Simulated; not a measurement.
# V_F in InF3 (R-3c), charge 0

How does the lattice of InF3 (R-3c) respond to V_F at charge 0, and which states lie at the filling edge? The model is a cell of 64 host atoms with 1 F taken out.

Program: an electronic-structure code. Level of theory: plane-wave PAW DFT, PBEsol; relaxation and single points of a defect supercell. Results are calculated unless marked as measured.

### Step 1. The starting structure

The cell holds 63 atoms: 16 In and 47 F. Cell: a = 11.500 Å, b = 11.500 Å, c = 11.500 Å, α = 55.9°, β = 55.9°, γ = 55.9°. It derives from InF3 (space group R-3c). Nearest the centre at fractional (0.313, 0.437, 0.625): In10 at 2.08 Å, In56 at 2.08 Å, F18 at 2.93 Å, F12 at 2.93 Å, F11 at 2.93 Å, F35 at 2.93 Å, F15 at 2.95 Å, F29 at 2.95 Å.

Coordinates:

```xyz
63
Lattice="5.3935 3.1140 9.6680 -5.3935 3.1140 9.6680 0.0000 -6.2279 9.6680" Properties=species:S:1:pos:R:3 pbc="T T T"
In    0.0000    0.0000    0.0000
In    0.0000    0.0000    7.2510
F     1.6810   -0.2024    8.4595
F    -1.0158   -1.3546    8.4595
F     0.6652   -1.5570    6.0425
F     1.0158    1.3546    6.0425
F    -1.6810    0.2024    6.0425
F    -0.6652    1.5570    8.4595
In    0.0000   -3.1140    4.8340
In    0.0000   -3.1140   12.0850
F     1.6810   -3.3163   13.2935
F    -1.0158   -4.4686   13.2935
F     0.6652   -4.6709   10.8765
F     1.0158   -1.7594   10.8765
F    -1.6810   -2.9116   10.8765
In   -2.6968    1.5570    4.8340
In   -2.6968    1.5570   12.0850
F    -1.0158    1.3546   13.2935
F    -3.7125    0.2024   13.2935
F    -2.0315    0.0000   10.8765
F    -1.6810    2.9116   10.8765
F    -4.3778    1.7594   10.8765
F    -3.3620    3.1140   13.2935
In   -2.6968   -1.5570    9.6680
In   -2.6968   -1.5570   16.9190
F    -1.0158   -1.7594   18.1275
F    -3.7125   -2.9116   18.1275
F    -2.0315   -3.1140   15.7105
F    -1.6810   -0.2024   15.7105
F    -4.3778   -1.3546   15.7105
F    -3.3620    0.0000   18.1275
In    2.6968    1.5570    4.8340
In    2.6968    1.5570   12.0850
F     4.3778    1.3546   13.2935
F     1.6810    0.2024   13.2935
F     3.3620    0.0000   10.8765
F     3.7125    2.9116   10.8765
F     1.0158    1.7594   10.8765
F     2.0315    3.1140   13.2935
In    2.6968   -1.5570    9.6680
In    2.6968   -1.5570   16.9190
F     4.3778   -1.7594   18.1275
F     1.6810   -2.9116   18.1275
F     3.3620   -3.1140   15.7105
F     3.7125   -0.2024   15.7105
F     1.0158   -1.3546   15.7105
F     2.0315    0.0000   18.1275
In    0.0000    3.1140    9.6680
In    0.0000    3.1140   16.9190
F     1.6810    2.9116   18.1275
F    -1.0158    1.7594   18.1275
F     0.6652    1.5570   15.7105
F     1.0158    4.4686   15.7105
F    -1.6810    3.3163   15.7105
F    -0.6652    4.6709   18.1275
In    0.0000    0.0000   14.5020
In    0.0000    0.0000   21.7530
F     1.6810   -0.2024   22.9615
F    -1.0158   -1.3546   22.9615
F     0.6652   -1.5570   20.5445
F     1.0158    1.3546   20.5445
F    -1.6810    0.2024   20.5445
F    -0.6652    1.5570   22.9615
```

Known beforehand: the electronic dielectric constant, (2.34, 2.34, 2.39), and the static one, (6.02, 6.02, 6.89), computed on the host (DFPT, PBEsol).

The cell's shortest repeat is 10.8 Å.

The run is spin-polarised, with the moment locked to 1 μB.

### Step 2. Geometry, PBEsol

Random displacements of about 0.05 Å break the site symmetry at the start, so that the relaxation can reach a distorted minimum if there is one. Forces are taken at one point at (¼, ¼, ¼). The electron count is odd, so at least one spin is unpaired; this run locks the moment at 1 μB.

q0_M1.relax/input.yaml reads:

```yaml
crystal:
  lattice:
    - [2.69676967, 1.5569807, 4.83400227]
    - [-2.69676967, 1.5569807, 4.83400227]
    - [0.0, -3.11396139, 4.83400227]
  atoms:
    - { symbol: In, position: [0.0, 0.0, 0.0] }
    - { symbol: In, position: [0.5, 0.5, 0.5] }
    - { symbol: F, position: [0.87334069, 0.25, 0.62665931] }
    - { symbol: F, position: [0.25, 0.62665931, 0.87334069] }
    - { symbol: F, position: [0.37334069, 0.12665931, 0.75] }
    - { symbol: F, position: [0.75, 0.37334069, 0.12665931] }
    - { symbol: F, position: [0.12665931, 0.75, 0.37334069] }
    - { symbol: F, position: [0.62665931, 0.87334069, 0.25] }
  supercell: [2, 2, 2]
  defects: [{ vacancy: 15 }]
basis:
  ecutwfc: 420
  xc_grid: 2
hamiltonian:
  xc: pbesol
kpoints:
  mp_grid: { grid: [1, 1, 1], shift: [0.25, 0.25, 0.25] }
magnetization:
  spin_polarized: true
  initial_magnetization: 1
  spin_locking: { lock_magnetization: hard }
scf:
  occupations: { method: fixed }
  max_iter: 60
output:
  forces: true
  charged_corrections: { epsilon: [2.34, 2.34, 2.39], static_epsilon: [6.02, 6.02, 6.89] }
relax:
  f_tol: 0.01
  max_steps: 80
  random_displacement: { amplitude: 0.05, seed: 7770 }
checkpoint:
  write: "../q0_M1.relax.run"
  compress: false
  write_wavefunctions: true
  write_every: 100000
```

The run is started by

```
> dft run input.yaml --threads 4 --pin off --max-ram 6594MiB --backend cpu --events-out ev --progress --plain --runs-dir out
```

Numbers of over 12 decimals in the logs are rounded to 6 here.

The log of the run:

```text
[... repeated set-up lines and file paths are left out, and long positions are rounded to six places ...]
Engine: dft, x86_64-unknown-linux-gnu
Pseudopotentials: kind: paw
Pseudopotential: In, paw, valence charge 13, recommended cutoff 420 eV (normal), In.paw
Pseudopotential: F, paw, valence charge 7, recommended cutoff 420 eV (normal), F.paw
Functional definition: PBEsol
  exchange = pbesol_x
  correlation = pbesol_c
Crystal: 63 atoms, lattice volume = 974.261 Å³
Basis set: ecut = 420 eV, 19017 PW (Γ), exchange–correlation on 160×160×160 points (8 copies of the dense FFT grid, shifted against one another)
Bands: 332, of which v1, the nominal top of the filled ones, is band 269 counted from 1 (268 counted from 0)
Symmetry: 1 space group operations
k-points: 1
Non-local potential: In, projectors of the file, l = 0: 2, l = 1: 2, l = 2: 2, l = 3: 2
Non-local potential: F, projectors of the file, l = 0: 2, l = 1: 2, l = 2: 1
PAW form: soft (Blöchl's): semilocal exchange-correlation on the pseudo side does not see the compensation charge
PAW frozen core: In, regenerated for the run's functional, and the local potential with it (the file was generated under x = pbe(κ = 0.804, μ = 0.219515), c = pbe(β = 0.066725))
PAW frozen core: F, regenerated for the run's functional, and the local potential with it (the file was generated under x = pbe(κ = 0.804, μ = 0.219515), c = pbe(β = 0.066725))
PAW one-centre angular grid: In, 590 points (default); XC on 64 Gauss nodes
PAW one-centre angular grid: F, 110 points (default); XC on 64 Gauss nodes
Initial density: superposition of atomic densities (chi_scale 0.1, normalization cell, long waves kept (reshape's long-wave potential 0.29 eV rms))
Starting moments: Σ|m| = 1 μB on 63 of 63 sites
Initial wavefunctions: pseudopotential atomic-orbital guess
Functional: x = pbesol(κ = 0.804, μ = 0.123457), c = pbesol(β = 0.046)
SCF iter   1: F=—  HF=-126082.833542 eV  |F-HF|=—  |Δ(HF+E_count)|=         —  Δρ=5.53e-2 (↑5.48e-2 ↓5.53e-2)  dr2=8.51e1  dr2_m=4.34e-2  M=1.000 μB ∫|m|=1.021 μB  β_m=0.30  ethr=3.10e-3  ⟨swp⟩=4.0  Hψ=2106  notcnv=0  defer=122
preconditioner: auto → Resta (q_TF=auto, 2.470 Å⁻¹)  ε∞=3.2  [insulator: Δε(μ)=1.285 eV  Ē_g=18.487 eV  n_scr=258 (ndim 8)  ℏωp=27.6 eV  f_vac=0.145  ε∞_Penn≈3.2]
spin=Collinear: Resta preconditioning applied to the charge; magnetization (m = ρ↑ − ρ↓) channel mixes plain (no charge-response kernel on spin).
SCF iter   2: F=—  HF=-126060.772785 eV  |F-HF|=—  |Δ(HF+E_count)|=    2.21e1  Δρ=2.86e-2 (↑2.80e-2 ↓2.86e-2)  dr2=2.53e1  dr2_m=2.20e-2  M=1.000 μB ∫|m|=1.029 μB  β_m=0.45  ethr=3.10e-3  ⟨swp⟩=2.5  Hψ=1173  notcnv=0  defer=121
SCF iter   3: F=—  HF=-126051.032231 eV  |F-HF|=—  |Δ(HF+E_count)|=    9.74e0  Δρ=7.03e-3 (↑6.79e-3 ↓7.03e-3)  dr2=2.20e0  dr2_m=3.53e-3  M=1.000 μB ∫|m|=1.042 μB  β_m=0.55  ethr=3.10e-3  ⟨swp⟩=2.0  Hψ=1085  notcnv=0  defer=118
SCF iter   4: F=—  HF=-126050.047521 eV  |F-HF|=—  |Δ(HF+E_count)|=   9.85e-1  Δρ=1.90e-3 (↑1.89e-3 ↓1.90e-3)  dr2=1.79e-1  dr2_m=2.92e-4  M=1.000 μB ∫|m|=1.054 μB  β_m=0.71  ethr=4.09e-4  ⟨swp⟩=2.5  Hψ=1079  notcnv=0  defer=123
SCF iter   5: F=—  HF=-126050.051799 eV  |F-HF|=—  |Δ(HF+E_count)|=   4.28e-3  Δρ=1.16e-3 (↑1.16e-3 ↓1.15e-3)  dr2=3.89e-2  dr2_m=1.74e-5  M=1.000 μB ∫|m|=1.059 μB  β_m=0.67  ethr=3.33e-5  ⟨swp⟩=3.0  Hψ=1056  notcnv=0  defer=123
SCF iter   6: F=—  HF=-126050.053186 eV  |F-HF|=—  |Δ(HF+E_count)|=   1.39e-3  Δρ=3.94e-4 (↑3.84e-4 ↓3.94e-4)  dr2=5.89e-3  dr2_m=4.06e-6  M=1.000 μB ∫|m|=1.059 μB  β_m=0.76  ethr=7.25e-6  ⟨swp⟩=2.5  Hψ=1090  notcnv=0  defer=123
SCF iter   7: F=—  HF=-126050.058426 eV  |F-HF|=—  |Δ(HF+E_count)|=   5.24e-3  Δρ=1.01e-4 (↑1.01e-4 ↓1.01e-4)  dr2=4.53e-4  dr2_m=7.30e-8  M=1.000 μB ∫|m|=1.059 μB  β_m=0.87  ethr=1.10e-6  ⟨swp⟩=2.0  Hψ=997  notcnv=0  defer=123
SCF iter   8: F=—  HF=-126050.058857 eV  |F-HF|=—  |Δ(HF+E_count)|=   4.31e-4  Δρ=8.83e-5 (↑8.83e-5 ↓8.83e-5)  dr2=1.91e-4  dr2_m=4.26e-8  M=1.000 μB ∫|m|=1.059 μB  β_m=0.71  ethr=8.43e-8  ⟨swp⟩=2.0  Hψ=1204  notcnv=0  defer=119
SCF iter   9: F=—  HF=-126050.058880 eV  |F-HF|=—  |Δ(HF+E_count)|=   2.30e-5  Δρ=9.78e-6 (↑9.78e-6 ↓9.49e-6)  dr2=4.29e-6  dr2_m=1.29e-8  M=1.000 μB ∫|m|=1.058 μB  β_m=0.85  ethr=3.56e-8  ⟨swp⟩=2.0  Hψ=1085  notcnv=0  defer=120
SCF iter  10: F=-126050.058896 eV  HF=-126050.058896 eV  |F-HF|=3.10e-7  |Δ(HF+E_count)|=   1.60e-5  Δρ=6.03e-6 (↑5.83e-6 ↓6.03e-6)  dr2=9.83e-7  dr2_m=5.45e-10  M=1.000 μB ∫|m|=1.058 μB  ethr=4.66e-10  ⟨swp⟩=3.5  Hψ=1657  notcnv=0
SCF 1 converged in 10 iterations: F = -126050.058896 eV  dr2 = 9.83e-7
  greatest PAW one-centre occupation: 0.993 electrons in one spin orbital (limit 2), on the In atom at site 56 (counted from 0), in its partial waves of l = 2
relax step   1: F+E_penalty+E_count = -126050.05889596 eV  Δ(F+E_penalty+E_count) = +0.000e0 eV  max|allowed force component| = 1.386e0 eV/Å  Δτ_max = 0.0000 Å  (10 SCF iters, dr2 threshold 2.50e-6 eV, accepted)
[... the SCF cycles and remarks between the steps are left out from here to the last step ...]
relax step   2: F+E_penalty+E_count = -126050.73992856 eV  Δ(F+E_penalty+E_count) = -6.810e-1 eV  max|allowed force component| = 5.406e-1 eV/Å  Δτ_max = 0.0682 Å  (5 SCF iters, dr2 threshold 1.00e-4 eV, accepted)
relax step   3: F+E_penalty+E_count = -126050.92279293 eV  Δ(F+E_penalty+E_count) = -1.829e-1 eV  max|allowed force component| = 1.270e-1 eV/Å  Δτ_max = 0.1052 Å  (7 SCF iters, dr2 threshold 1.83e-5 eV, accepted)
relax step   4: F+E_penalty+E_count = -126050.94481588 eV  Δ(F+E_penalty+E_count) = -2.202e-2 eV  max|allowed force component| = 7.482e-2 eV/Å  Δτ_max = 0.0677 Å  (8 SCF iters, dr2 threshold 1.01e-6 eV, accepted)
relax step   5: F+E_penalty+E_count = -126050.94724376 eV  Δ(F+E_penalty+E_count) = -2.428e-3 eV  max|allowed force component| = 2.173e-1 eV/Å  Δτ_max = 0.1928 Å  (10 SCF iters, dr2 threshold 3.50e-7 eV, accepted)
relax step   6: F+E_penalty+E_count = -126050.96375599 eV  Δ(F+E_penalty+E_count) = -1.651e-2 eV  max|allowed force component| = 6.261e-2 eV/Å  Δτ_max = 0.0855 Å  (6 SCF iters, dr2 threshold 1.64e-5 eV, accepted)
relax step   7: F+E_penalty+E_count = -126050.96808072 eV  Δ(F+E_penalty+E_count) = -4.325e-3 eV  max|allowed force component| = 1.703e-2 eV/Å  Δτ_max = 0.0366 Å  (8 SCF iters, dr2 threshold 3.25e-7 eV, accepted)
SCF iter   1: F=—  HF=-126050.969445 eV  |F-HF|=—  |Δ(HF+E_count)|=         —  Δρ=3.71e-4 (↑3.71e-4 ↓3.70e-4)  dr2=2.13e-3  dr2_m=3.69e-6  M=1.000 μB ∫|m|=1.091 μB  β_m=0.30  ethr=3.98e-6  ⟨swp⟩=5.0  Hψ=1478  notcnv=0  defer=123
SCF iter   2: F=—  HF=-126050.968932 eV  |F-HF|=—  |Δ(HF+E_count)|=   5.13e-4  Δρ=2.38e-4 (↑2.38e-4 ↓2.37e-4)  dr2=7.88e-4  dr2_m=1.62e-6  M=1.000 μB ∫|m|=1.091 μB  β_m=0.53  ethr=3.96e-7  ⟨swp⟩=2.0  Hψ=741  notcnv=0  defer=123
SCF iter   3: F=—  HF=-126050.968684 eV  |F-HF|=—  |Δ(HF+E_count)|=   2.48e-4  Δρ=3.60e-5 (↑3.57e-5 ↓3.60e-5)  dr2=1.43e-5  dr2_m=4.94e-8  M=1.000 μB ∫|m|=1.091 μB  β_m=0.60  ethr=1.47e-7  ⟨swp⟩=2.5  Hψ=1232  notcnv=0  defer=116
SCF iter   4: F=—  HF=-126050.968320 eV  |F-HF|=—  |Δ(HF+E_count)|=   3.64e-4  Δρ=1.40e-5 (↑1.39e-5 ↓1.40e-5)  dr2=3.81e-6  dr2_m=8.33e-9  M=1.000 μB ∫|m|=1.091 μB  β_m=0.73  ethr=2.67e-9  ⟨swp⟩=2.0  Hψ=991  notcnv=0  defer=116
SCF iter   5: F=—  HF=-126050.968321 eV  |F-HF|=—  |Δ(HF+E_count)|=   1.07e-6  Δρ=2.59e-6 (↑2.55e-6 ↓2.59e-6)  dr2=3.04e-7  dr2_m=2.58e-10  M=1.000 μB ∫|m|=1.091 μB  β_m=0.80  ethr=7.10e-10  ⟨swp⟩=2.0  Hψ=1084  notcnv=0  defer=116
SCF iter   6: F=-126050.968321 eV  HF=-126050.968321 eV  |F-HF|=3.43e-8  |Δ(HF+E_count)|=   6.86e-8  Δρ=1.72e-6 (↑1.72e-6 ↓1.72e-6)  dr2=7.65e-8  dr2_m=2.49e-11  M=1.000 μB ∫|m|=1.091 μB  ethr=1.86e-11  ⟨swp⟩=3.5  Hψ=1747  notcnv=0
SCF 8 converged in 6 iterations: F = -126050.968321 eV  dr2 = 7.65e-8
relax step   8: F+E_penalty+E_count = -126050.96832118 eV  Δ(F+E_penalty+E_count) = -2.405e-4 eV  max|allowed force component| = 6.997e-3 eV/Å  Δτ_max = 0.0071 Å  (6 SCF iters, accepted)
NSCF: frozen V_eff on 1 k-points
the band table was solved once a step of the walk had ended and its energy, with any forces and stress, was formed, with the checks that follow a solve (2697 applications of the Hamiltonian). They found nothing against the state; [...]
SCF converged after 6 iterations
Stability checked in part: among states of this total moment the steps that led to this state did not find it unstable. No probe was made; neither looks for a lower state of another moment (fixed_total_moment; see scf.lower_state_search)
Magnetization: 1.0000 μB (269.0000 up, 268.0000 down)
Absolute magnetization: 1.0441 μB (∫|ρ↑−ρ↓|, with the PAW one-centre terms)
Spin contamination: 0.0003 ħ² per cell (⟨S²⟩ above its minimum at these occupations)
Per-site moments (μB) at R_I (Å): [(0.00535771, 0.852250), (0.00599094, 0.859039), (0.00374425, 0.855977), [... 60 left out ...]
Free energy (F): -126050.968321 eV
Harris-Foulkes:  -126050.968321 eV  (|F-HF|=3.43e-8)
Internal energy: -126050.968321 eV  (E = F + TS)
E sigma→0 (E₀):  -126050.968321 eV
Fermi energy:    4.931473 (↑ 4.931473, ↓ 0.873460) eV
--- Per-component energies (eV) ---
  E_band       = -3403.483522
  E_kinetic    = 13591.615212
  E_local      = -52940.167949  (includes V_loc(G=0)·N_el)
  E_nonlocal   = 9451.670879
  E_hartree    = 20453.687509
  E_xc         = -7045.316964
  E_vxc        = -6284.800218  (∫ρ·V_xc dr)
  E_paw        = -74574.607104  (= ΣΔE_a)
  E_vpaw       = -8129.282152  (= ΣTr[D̂ρ^β])
  E_aug_tail   = 0.095988  (compensation charges beyond the density's cutoff)
  E_ewald      = -34993.715136
  E_core_change = 5.769244  (= ΣΔE_core)
  E_smearing   = -0.000000  (= −TS)
  E_closure    = 0.000000  (closes the sum)
  Σ components = -126050.968321   (vs F -126050.968321, Δ=0.00e0)
--- Forces (eV/Å), atoms counted from 1 ---
  atom   1  In    -0.00035563     0.00298356    -0.00230560
  atom   2  In     0.00069113    -0.00208183     0.00426841
  [... 7 atoms left out ...]
  atom  10  In     0.00564765     0.00222041    -0.00699717
  atom  11  F     -0.00178888    -0.00038263     0.00040792
  atom  12  F      0.00248632     0.00302201    -0.00218721
  [... 1 atom left out ...]
  atom  14  F     -0.00286964    -0.00360635     0.00501255
  atom  15  F     -0.00030817     0.00138909     0.00315316
  [... 2 atoms left out ...]
  atom  18  F     -0.00288852     0.00149269    -0.00255404
  [... 10 atoms left out ...]
  atom  29  F     -0.00310286    -0.00170112    -0.00049854
  [... 5 atoms left out ...]
  atom  35  F     -0.00010190     0.00018915    -0.00120005
  [... 10 atoms left out ...]
  atom  46  F      0.00114924     0.00028229    -0.00033557
  [... 9 atoms left out ...]
  atom  56  In     0.00426840    -0.00668136     0.00287847
  [... 7 atoms left out ...]
  max |Σ_I F_I| component: 2.14e-5 eV/Å
--- Band table (eV) ---
  k-point 0 ↑: bands = ["-19.4015", "-19.3477", "-19.2456", "-19.1936", [... 324 left out ...] "14.4949", "14.5476", "14.6984", "14.7996"]
  k-point 0 ↓: bands = ["-19.3904", "-19.3360", "-19.2318", "-19.1772", [... 324 left out ...] "14.5221", "14.5774", "14.7401", "14.8306"]
--- Relaxed structure (8 steps of the walk, 8 accepted, 0 SCFs on fresh bases) ---
  F+E_penalty+E_count = -126050.96832118 eV   max|allowed force component| = 6.997e-3 eV/Å
  atoms:
    - { symbol: In, position: [-0.004624, -0.004794, 0.005848] }
    - { symbol: In, position: [0.248332, 0.251975, 0.250018] }
    [... 7 atoms left out ...]
    - { symbol: In, position: [0.245731, 0.226860, 0.763648] }
    - { symbol: F, position: [0.435529, 0.136454, 0.810087] }
    - { symbol: F, position: [0.130415, 0.319013, 0.926458] }
    [... 1 atom left out ...]
    - { symbol: F, position: [0.376546, 0.187300, 0.564179] }
    - { symbol: F, position: [0.072072, 0.378693, 0.682697] }
    [... 2 atoms left out ...]
    - { symbol: F, position: [0.431207, 0.619648, 0.323571] }
    [... 10 atoms left out ...]
    - { symbol: F, position: [0.371549, 0.678049, 0.567202] }
    [... 5 atoms left out ...]
    - { symbol: F, position: [0.613806, 0.314722, 0.439787] }
    [... 10 atoms left out ...]
    - { symbol: F, position: [0.562891, 0.373664, 0.685640] }
    [... 9 atoms left out ...]
    - { symbol: In, position: [0.523540, 0.504529, 0.486123] }
    [... 7 atoms left out ...]
```

Wall time 2.9 min (4 threads of Intel Xeon Platinum 8488C (Sapphire Rapids), shared host); peak memory 3.6 GiB; 11 min of CPU time.

Relaxation path:

```tsv
step	energy less that of the first step (eV)	largest force component (eV/Å)
1	0.0000	1.3863
2	-0.6810	0.5406
3	-0.8639	0.1270
4	-0.8859	0.0748
5	-0.8883	0.2173
6	-0.9049	0.0626
7	-0.9092	0.0170
8	-0.9094	0.0070
```

The atoms that moved most (Å, from the sites as typed, ahead of the random displacement, the mean shift of all atoms taken out):

```tsv
atom	dx	dy	dz	length
In56	0.104	0.173	0.136	0.243
In10	0.103	-0.172	-0.135	0.241
F52	0.189	0.114	0.084	0.236
F13	0.188	-0.113	-0.083	0.235
F55	-0.155	0.000	0.000	0.155
F50	-0.020	0.081	0.072	0.110
F27	-0.020	-0.080	-0.072	0.110
F11	-0.067	0.051	0.067	0.107
```

The largest force component ends at 0.0070 eV/Å, within the tolerance of 0.01 eV/Å. The energy fell by 0.91 eV, counted from the randomly displaced start.

The atoms nearest to the centre after the run:

```tsv
atom	distance (Å)
In10	2.318
In56	2.323
F12	2.835
F18	2.836
F15	2.846
F11	2.848
F29	2.848
F35	2.849
```

(Continued in part 2 of 2.)

[Logs are printed without paths, hosts, clocks, repeated set-up lines and the standing remarks that a program may print on its own settings, such as how far it seeks lower states.]

[Hosts, paths, dates, database ids (printed as entryN), source tags and the programs' standing remarks are cut or masked in the printed files.]

[A defect's name tells the site on which it was built; relaxed atoms can leave that site.]

[For some hosts the program warned that the k-mesh of the response run may be too coarse for force constants and the static dielectric constant; such warnings are not shown here.]
